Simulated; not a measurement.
# Charge state −1 of Au_Sr in SrO (Fm-3m), part 2 of 2

Aim: the structure, spin and electronic states of Au_Sr in SrO (Fm-3m) with charge −1. The model is a cell of 54 host atoms with 1 Sr taken out and 1 Au put in.

Plane-wave PAW DFT, r2SCAN; relaxation and single points of a defect supercell at fixed charge in a uniform background.

So far: The starting structure; Relaxing the atoms, r2SCAN.

### 3. Single point on the relaxed structure

Level of this step: plane-wave PAW DFT, r2SCAN; single point of a charged defect supercell on the structure relaxed with r2SCAN; PAW set soft_1.

The relaxed structure is kept and the sampling changed to a 2×2×2 shifted mesh. This run also reports how far each state near the gap is spread.

The sampling is now a 2×2×2 shifted mesh.

The input, qm1.point/input.yaml:

```yaml
crystal:
  checkpoint: "../qm1.relax.run"
  host: checkpoint
total_charge: -1
basis:
  ecutwfc: 500
  xc_grid: 2
hamiltonian:
  xc: r2scan
  pseudopotentials: { kind: paw, paw: { folder: soft_1 } }
kpoints:
  mp_grid: { grid: [2, 2, 2], shift: [0.5, 0.5, 0.5] }
scf:
  occupations: { method: fermi_dirac, width: 0.01 }
  max_iter: 80
output:
  forces: true
  eigenvalues: true
  charged_corrections:
    epsilon: 3.86
    static_epsilon: 21.43
    defect_position: [0.5, 0.5, 0.5]
  eigenstates: { localisation: true }
  populations: true
  band_densities: [{ bands: [v1, v1] }, { bands: [c1, c1] }]
  write_density: true
  write_potential: true
  volumetric_format: npy
  elf: true
checkpoint:
  read: "../qm1.relax.run"
  write: "../qm1.point.run"
  compress: false
  write_wavefunctions: false
  write_every: 100000
```

Command:

```console
$ dft run input.yaml --threads 4 --pin off --max-ram 15073MiB --backend cpu --events-out ev --progress --plain --runs-dir out
```

Numbers of over 12 decimals in the logs are rounded to 6 here.

Output:

```text
[...]
crystal.checkpoint: the structure is that of <dir>, a `relax` run, at its step 27: its result, under r2scan at a charge of -1 e; 54 atoms read, 0 with a starting moment; crystal.structure_sha256 for this input is
[...]
Crystal: 54 atoms, lattice volume = 927.516 Å³
Basis set: ecut = 500 eV, 23505 PW (Γ), exchange–correlation on 160×160×160 points (8 copies of the dense FFT grid, shifted against one another)
Bands: 275, of which v1, the nominal top of the filled ones, is band 221 counted from 1 (220 counted from 0)
Symmetry: 1 space group operations
[...]
k-points: 4 of 8 (time reversal used)
[...]
Stability of the state it starts from, as read at its close in the unpolarized treatment: not read negative (Ritz values of 1 − χ₀K, real part plus size of imaginary part, from 1.0 to 1.2, by its mixing steps under no symmetry)
[...]
SCF iter   1: F=—  HF=-121025.546369 eV  |F-HF|=—  |Δ(HF+E_count)|=         —  Δρ=5.77e-4  dr2=3.03e-3  dr2_τ=1.61e-4  ethr=3.26e-7  ⟨swp⟩=10.8  Hψ=10283  notcnv=0  defer=20
eigensolver tolerance schedule calibrated: the retry pair's looser diagonalisation under-reported the residual by θ = 0.53 (0.13/decade); [...]
[...]
SCF iter   2: F=—  HF=-121025.545722 eV  |F-HF|=—  |Δ(HF+E_count)|=   6.47e-4  Δρ=2.81e-4  dr2=3.28e-4  dr2_τ=1.20e-4  ethr=3.26e-7  ⟨swp⟩=2.0  Hψ=2036  notcnv=0  defer=19
[...]
SCF iter   6: F=-121025.547415 eV  HF=-121025.547415 eV  |F-HF|=2.12e-9  |Δ(HF+E_count)|=   1.81e-7  Δρ=2.30e-6  dr2=2.97e-8  dr2_τ=5.91e-9  ethr=1.30e-11  ⟨swp⟩=20.5  Hψ=11189  notcnv=0
SCF 1 converged in 6 iterations: F = -121025.547415 eV  dr2 = 2.97e-8
[...]
SCF converged after 6 iterations
Free energy (F): -121025.547415 eV
[...]
Internal energy: -121025.547415 eV  (E = F + TS)
E sigma→0 (E₀):  -121025.547415 eV
Fermi energy:    9.556555 eV
[...]
--- Forces (eV/Å), atoms counted from 1 ---
  atom   1  Sr     0.00467314    -0.00046331     0.00366102
  atom   2  O     -0.00986279    -0.00894309    -0.00963327
  [... 6 atoms left out ...]
  atom   9  Sr     0.00081434    -0.00349450    -0.00465832
  [... 11 atoms left out ...]
  atom  21  Sr    -0.01227880     0.00020114    -0.01137591
  [... 1 atom left out ...]
  atom  23  Sr     0.00190174     0.00194655    -0.00260600
  [... 3 atoms left out ...]
  atom  27  Au     0.00175035     0.00569779     0.00102218
  [... 2 atoms left out ...]
  atom  30  O      0.00055472     0.00247195     0.00496642
  [... 3 atoms left out ...]
  atom  34  O     -0.00170740     0.00140703    -0.00189916
  [... 1 atom left out ...]
  atom  36  O      0.00116215    -0.00635078    -0.00885155
  [... 9 atoms left out ...]
  atom  46  O      0.00510488     0.00254271     0.00039471
  [... 1 atom left out ...]
  atom  48  O     -0.01118482    -0.00452111    -0.01135969
  [... 3 atoms left out ...]
  atom  52  O     -0.00893854    -0.00639184     0.00234035
  [... 2 atoms left out ...]
  max |Σ_I F_I| component: 5.20e-3 eV/Å
--- Charged-cell corrections in eV (Makov–Payne, q = -1.000 e, ε = 3.860 of the electrons, 21.430 with the ions) ---
[...]
E_corr1          = +0.552417  (monopole, q²α_M/2εL)
  F Makov-Payne    = n/a  (the rows are of the electrons' constant alone; dft place-levels tells what screens the charge)
[...]
--- Band table (eV) ---
[...]
[... further k-points left out ...]
--- Löwdin populations: 54 sites ---
  site symbol       q [e]
     0     Sr      8.3338
     1      O      7.3876
  [... 6 atoms left out ...]
     8     Sr      8.3315
  [... 11 atoms left out ...]
    20     Sr      8.3281
  [... 1 atom left out ...]
    22     Sr      8.3315
  [... 3 atoms left out ...]
    26     Au     18.5855
  [... 2 atoms left out ...]
    29      O      7.3791
  [... 3 atoms left out ...]
    33      O      7.3638
  [... 1 atom left out ...]
    35      O      7.2311
  [... 9 atoms left out ...]
    45      O      7.3790
  [... 1 atom left out ...]
    47      O      7.3640
  [... 3 atoms left out ...]
    51      O      7.2311
  [... 2 atoms left out ...]
  spilling = 0.017777 (of n_electrons = 442.000000)
--- Band densities, each state counted as filled ---
  window                                       electrons  max residual (eV)  cut levels
  bands: [v1, v1]                               2.000000             1.3e-9           0
  bands: [c1, c1]                               2.000000             1.6e-4           0
```

The job ended after 2.4 min (4 threads of Arm Neoverse V2, shared host; peak memory 5.8 GiB; 9.5 min of CPU time).

In the SCF lines HF is the Harris–Foulkes energy and dr2 the Hartree energy of the density residual, in eV; the loop may stop once dr2 is under the threshold and the program's other checks hold. Hψ counts applications of the Hamiltonian.

Under r2SCAN at a 2×2×2 shifted mesh the largest force component on this structure is 0.02 eV/Å.

States next to the filling edge at the first k-point, on the run's own zero (eigenstates.tsv). The participation number counts the atoms that a state is spread over, of 54; bands count from 0.

```tsv
spin	band	energy (eV)	occupation	participation	largest share on	share
both	215	7.432	2.00	14.7	O48	0.12
both	216	7.434	2.00	17.5	O46	0.09
both	217	7.494	2.00	18.4	O34	0.11
both	218	7.499	2.00	16.3	O34	0.11
both	219	7.914	2.00	5.4	Au27	0.33
both	220	7.940	2.00	5.4	O48	0.27
both	221	11.167	0.00	5.4	Au27	0.37
both	222	11.904	0.00	46.4	Sr53	0.03
both	223	11.930	0.00	46.1	Sr15	0.03
both	224	11.966	0.00	45.6	Sr33	0.04
both	225	12.406	0.00	45.9	Sr17	0.04
```

Under r2SCAN at the first k-point of a 2×2×2 shifted mesh, the highest filled state is spread over 5 of 54 atoms, and the lowest empty one, 3.23 eV above it, is spread over 5 of 54 atoms.

Valence electrons by atom (Löwdin), nearest atoms first, with the excess over far atoms of the same element, which can also hold differences between inequivalent host sites (the log counts sites from 0):

```tsv
atom	distance from the centre (Å)	electrons	excess
Au27	0.96	18.585	-
O36	2.65	7.231	-0.148
O52	2.66	7.231	-0.148
O34	2.80	7.364	-0.015
O48	2.80	7.364	-0.015
O30	2.81	7.379	0.000
O46	2.81	7.379	0.000
Sr21	3.51	8.328	-0.004
```

Smooth density of the highest filled band in the bc plane at fractional x = 0.500, through the centre, with atoms of Sr and Au within 0.45 Å of it.

Values in Å⁻³, 13 rows by 16 columns, each cell a mean:
```
0.00 0.00 0.00 0.00 0.00 0.00 0.00 0.00 0.00 0.00 0.00 0.00 0.00 0.00 0.00 0.00
0.00 0.00 0.00 0.00 0.00 0.00 0.00 0.00 0.00 0.00 0.00 0.00 0.00 0.00 0.00 0.00
0.00 0.00 0.00 0.00 0.00 0.00 0.00 0.00 0.00 0.00 0.00 0.00 0.00 0.00 0.00 0.00
0.00 0.00 0.00 0.00 0.00 0.00 0.00 0.00 0.00 0.00 0.00 0.00 0.00 0.00 0.00 0.00
0.00 0.00 0.00 0.00 0.00 0.00 0.00 0.00 0.01 0.01 0.00 0.00 0.00 0.00 0.00 0.00
0.00 0.00 0.00 0.00 0.00 0.00 0.00 0.00 0.03 0.05 0.01 0.00 0.00 0.00 0.00 0.00
0.00 0.00 0.00 0.00 0.00 0.00 0.00 0.00 0.01 0.11 0.02 0.01 0.00 0.00 0.00 0.00
0.00 0.00 0.00 0.00 0.00 0.00 0.00 0.00 0.00 0.02 0.03 0.02 0.00 0.00 0.00 0.00
0.00 0.00 0.00 0.00 0.00 0.00 0.00 0.00 0.00 0.00 0.00 0.01 0.00 0.00 0.00 0.00
0.00 0.00 0.00 0.00 0.00 0.00 0.00 0.00 0.00 0.00 0.00 0.00 0.00 0.00 0.00 0.00
0.00 0.00 0.00 0.00 0.00 0.00 0.00 0.00 0.00 0.00 0.00 0.00 0.00 0.00 0.00 0.00
0.00 0.00 0.00 0.00 0.00 0.00 0.00 0.00 0.00 0.00 0.00 0.00 0.00 0.00 0.00 0.00
0.00 0.00 0.00 0.00 0.00 0.00 0.00 0.00 0.00 0.00 0.00 0.00 0.00 0.00 0.00 0.00
```
Columns run along b (10.9 Å), rows up along c (10.9 Å). Atoms in or near the plane, at fractional coordinates: Sr at (0.17, 0.16), Sr at (0.18, 0.50), Sr at (0.17, 0.83), Sr at (0.50, 0.17), Au at (0.59, 0.50), Sr at (0.50, 0.83), Sr at (0.83, 0.17), Sr at (0.85, 0.50), Sr at (0.83, 0.84).

Smooth density of the lowest empty band in the bc plane at fractional x = 0.500, through the centre, with atoms of Sr and Au within 0.45 Å of it.

Ten steps, logarithmic in the rise over the least value, from '0' (0.00 Å⁻³) to '9' (0.30 Å⁻³), each cell a mean:
```
0000000000000000000000000000000
0000000000000000000000000000000
0000000000000000000000000000000
0000000000000000000000000000000
0000000000000001100000000000000
0000000000001000000000000000000
0000000000112221100000000000000
0000000001223344321100000000000
0000000001234555543210000000000
0000000001234566654321000000000
0000000001234565465222100100000
0000000000123565699621100110000
0000000000113456579721210010000
0000000000011345655433221000000
0000000000000124556654321000000
0000000000000012344544321000000
0000000000000001122333211000000
0000000000000000011111100000000
0000000000000000000000000100000
0000000000000000000000001110000
0000000000000000000000000000000
0000000000000000000000000000000
0000000000000000000000000000000
0000000000000000000000000000000
```
Columns run along b (10.9 Å), rows up along c (10.9 Å). Atoms in or near the plane, at fractional coordinates: Sr at (0.17, 0.16), Sr at (0.18, 0.50), Sr at (0.17, 0.83), Sr at (0.50, 0.17), Au at (0.59, 0.50), Sr at (0.50, 0.83), Sr at (0.83, 0.17), Sr at (0.85, 0.50), Sr at (0.83, 0.84).

Valence density in the bc plane at fractional x = 0.500, through the centre, with atoms of Sr and Au within 0.45 Å of it. It is the smooth field of the valence electrons, not physical close to the nuclei.

Values in e/Å³, 13 rows by 16 columns, each cell a mean:
```
 0  0  0  0  0  0  0  0  0  0  0  0  0  0  0  0
 0  1  2  1  0  0  1  2  2  0  0  0  2  2  1  0
 0  0  2  2  1  0  0  2  2  1  0  0  1  2  2  0
 0  0  0  1  0  0  0  0  1  0  0  0  0  0  0  0
 0  0  0  0  0  0  0  0  0  0  0  0  0  0  0  0
 0  1  2  1  0  0  0  0  3  4  1  0  1  2  1  0
 0  1  2  2  1  0  0  0  3 11  5  0  1  2  2  0
 0  0  1  1  1  0  0  0  0  2  2  0  0  1  1  0
 0  0  0  0  0  0  0  0  0  0  0  0  0  0  0  0
 0  1  1  0  0  0  0  1  1  0  0  0  1  1  0  0
 0  1  2  2  0  0  1  2  2  1  0  0  2  2  1  0
 0  0  1  2  1  0  0  1  2  1  0  0  1  2  1  0
 0  0  0  0  0  0  0  0  0  0  0  0  0  0  0  0
```
Columns run along b (10.9 Å), rows up along c (10.9 Å). Atoms in or near the plane, at fractional coordinates: Sr at (0.17, 0.16), Sr at (0.18, 0.50), Sr at (0.17, 0.83), Sr at (0.50, 0.17), Au at (0.59, 0.50), Sr at (0.50, 0.83), Sr at (0.83, 0.17), Sr at (0.85, 0.50), Sr at (0.83, 0.84).

From the caveats of place-levels on the r2SCAN run of this state at a 2×2×2 shifted mesh, each cut to its opening words:

- charge −1: it parts from the run at its places by a charge that spreads by about 2.2 Å along one vector (1.5 Å or more is wide), by its potential at epsilon 3.86, taken [...]
- charge −1: its alignment with the host at atomic sites is doubtful: the cell is too small to show whether the defect's potential has decayed: take a larger one

### 4. Outcome

```yaml
charge: −1
total_moment: none, the run has no spin polarisation
energy_gained_in_the_first_finished_relaxation_of_this_state_as_set_up: 1.49 eV, from the randomly displaced start
largest_displacement_from_the_ideal_sites: 0.96 Å
neighbours_of_au27: O 2.13, O 2.13, Sr 2.88, O 2.96, O 2.97, Sr 3.25, Sr 3.25, Sr 3.25, Sr 3.25 Å
move_of_au27_off_its_site: 0.96 Å
highest_filled_state_at_the_first_k_point: spread over 5 of 54 atoms
lowest_empty_state_at_the_first_k_point: 3.23 eV above it, spread over 5 of 54 atoms
```

What this shows: At charge −1 the cell relaxes by 1.49 eV from its start (a figure that depends in part on that start) in its first finished relaxation; after the last one (r2SCAN) atoms stand up to 0.96 Å from the ideal sites; at the first k-point the highest filled state is spread over 5 of 54 atoms and the lowest empty one lies 3.23 eV above it. place-levels (r2SCAN) holds charge −1 at 0 μB, and puts (0/−1) at 1.09 eV above the valence top, with a gap of 3.80 eV. The energy fell by 1.494 eV from the randomly displaced start; against the sites as typed, Au27 ends farthest off, by 0.96 Å, once the mean shift is taken out. Au27 ends 0.96 Å from where it was put, so the defect's name tells the start alone. Against a neutral run at the same places, place-levels reads the difference in charge as wide (2.23 Å where it is widest against the cell, wide from 1.55 Å); the carrier so read can be that of either run. Keep in mind: r2SCAN makes the gap too small and tends to spread out bound carriers; spin–orbit coupling, which can matter with heavy atoms, is left out.

[Logs are printed without paths, hosts, clocks, repeated set-up lines and the standing remarks that a program may print on its own settings, such as how far it seeks lower states.]

[Hosts, paths, dates, database ids (printed as entryN), source tags and the programs' standing remarks are cut or masked in the printed files.]

[A defect's name tells the site on which it was built; relaxed atoms can leave that site.]

[For some hosts the program warned that the k-mesh of the response run may be too coarse for force constants and the static dielectric constant; such warnings are not shown here.]
